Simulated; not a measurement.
# ZnAu (Pm-3m): vibrational entropy S against temperature, fitted and tested on a withheld row

System: ZnAu (Pm-3m), 1 Zn and 1 Au in the cell. Cell as run: a = 3.128, b = 3.128, c = 3.128 Å, angles 90.0, 90.0, 90.0°, 2 atoms. From the study “ZnAu (Pm-3m): phonons and vibrational spectra”.

Method: DFT PBEsol, scalar-relativistic, plane waves, PAW. Settings shared by all rows: cutoff 420 eV, 16×16×16 k-mesh, 4×4×4 q-mesh, Methfessel-Paxton occupations, smearing width 0.2 eV. The program's warnings: vibrations at or below zero. The phonon runs are without spin polarisation, although the cell has an odd electron count. Spin-orbit coupling is left out, which can matter for the heavy elements here. These are harmonic frequencies at zero temperature: anharmonic shifts, linewidths and thermal expansion are left out.

Harmonic thermodynamic functions per atom, from the density of states. Interpolated from a 4×4×4 q mesh.

The table, with one value held back:

```
temperature (K)  vibrational entropy S (J/mol-atom/K)
              0                                  0.00
             50                                 10.34
            100                                 22.18
            200                                 37.60
            300                                 47.33
            400                                 54.37
            500                                     ?
            600                                 64.38
            700                                 68.20
            800                                 71.52
            900                                 74.45
           1000                                 77.07
```

Q: What vibrational entropy S should the row at temperature = 500 K hold? Fit a suitable law to the other rows.

**Law.** At high temperature the harmonic entropy is S = 3R [ln(T/θ₀) + 1] + b/T², with kθ₀ the geometric mean of ħω, so S − 3R ln T is a straight line in 1/T² (3R = 24.943 J/(mol K), T in K). Only rows from 300 K up are used. In symbols, S − 3R ln T = c0 + c1 (10⁴/T²), with vibrational entropy S in J/mol-atom/K.

**Fit.** Least squares on 7 rows: the means are 0.0371096 for 10⁴/T² and -95.1545 for S − 3R ln T; the sums about the means are Sxx = 0.00829651 and Sxy = 0.0240244. So c1 = Sxy/Sxx = 2.8957 and c0 = -95.1545 − c1 × 0.0371096 = -95.2619.

```
temperature (K)    10⁴/T²  S − 3R ln T  computed     fit  computed − fit
            300   0.11111     -94.9417     47.33  47.332          -0.002
            400    0.0625     -95.0775     54.37  54.367           0.003
            600  0.027778     -95.1812     64.38  64.380           0.000
            700  0.020408     -95.2062     68.20  68.203          -0.003
            800  0.015625     -95.2169     71.52  71.520           0.000
            900  0.012346     -95.2249     74.45  74.449           0.001
           1000      0.01     -95.2329     77.07  77.070           0.000
```

The intercept is 3R (1 − ln θ₀), so θ₀ = exp(1 − c0/3R) = 124 K, or 86.1 cm⁻¹.

**Prediction.** At temperature = 500 K, 10⁴/T² = 0.04, the fit gives S − 3R ln T = -95.1461, so the law predicts 59.867 J/mol-atom/K. The computed value is 59.87 J/mol-atom/K, within one unit of its last digit of the prediction. The row lies between fitted rows, so this is an interpolation.

Measured cost: 8.8 min on 4 threads of Arm Neoverse V2, shared host (DFPT phonons, PBEsol, ZnAu, 2 atoms, k-mesh 16×16×16, cutoff 420 eV, q-mesh 4×4×4).

[Logs are printed without paths, hosts, clocks, repeated set-up lines and the standing remarks that a program may print on its own settings, such as how far it seeks lower states.]

[Hosts, paths, dates, database ids (printed as entryN), source tags and the programs' standing remarks are cut or masked in the printed files.]
